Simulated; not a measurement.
Computed results, one entry a study.

### Localised basis functions on P6_3/mmc (COD entry) Sr2MgAl3, size series (48 atoms)

The cell holds 48 atoms: 16 Sr, 8 Mg and 24 Al. Cell: a = 12.740 Å, b = 12.740 Å, c = 10.140 Å, α = 90.0°, β = 90.0°, γ = 120.0°. It derives from Sr2MgAl3 (P6_3/mmc, COD entry), repeated 2×2×1. P6_3/mmc (COD entry) Sr2MgAl3 (cell 6.37, 6.37, 10.14, 90, 90, 120), 2 x 2 x 1 conventional cells; every coordinate displaced by a Gaussian of 0.08 A.

| Item | Value |
| --- | --- |
| method | Kohn-Sham DFT, PBE, PAW (set soft_2), plane waves (and 3 further levels or steps) |
| program | unnamed code |
| settings of one run | cutoff 420 eV, 2×2×2 k-mesh, Methfessel-Paxton occupations, smearing width 0.15 eV, threads 4, repeats 1×1×1 |
| cost | 11 runs, 12 min in all on 4 threads of Arm Neoverse V2, shared host (the runs of this entry) |
| notes | 26 levels are partly filled, by over 2 % (on the run’s k-points), as in a metal. |
| free energy per atom | -1770.8937 eV/atom |
| density | 2.614 g/cm³ |
| pressure | -4.098 GPa |
| r.m.s. force component | 0.2104 eV/Å |
| wall time of the 11 DFT runs | 12 min |

Against plane waves at 750 eV, the forces differ by 0.25 meV/Å (0.12 %) with support functions medium, and by 0.054 meV/Å in the closest run (support functions high). Support functions low takes 52 % of the reference's time (whose cutoff is raised) (on a shared host, so roughly) and keeps forces within 0.13 %.

[Hosts, paths, dates, database ids (printed as entryN), source tags and the programs' standing remarks are cut or masked in the printed files.]
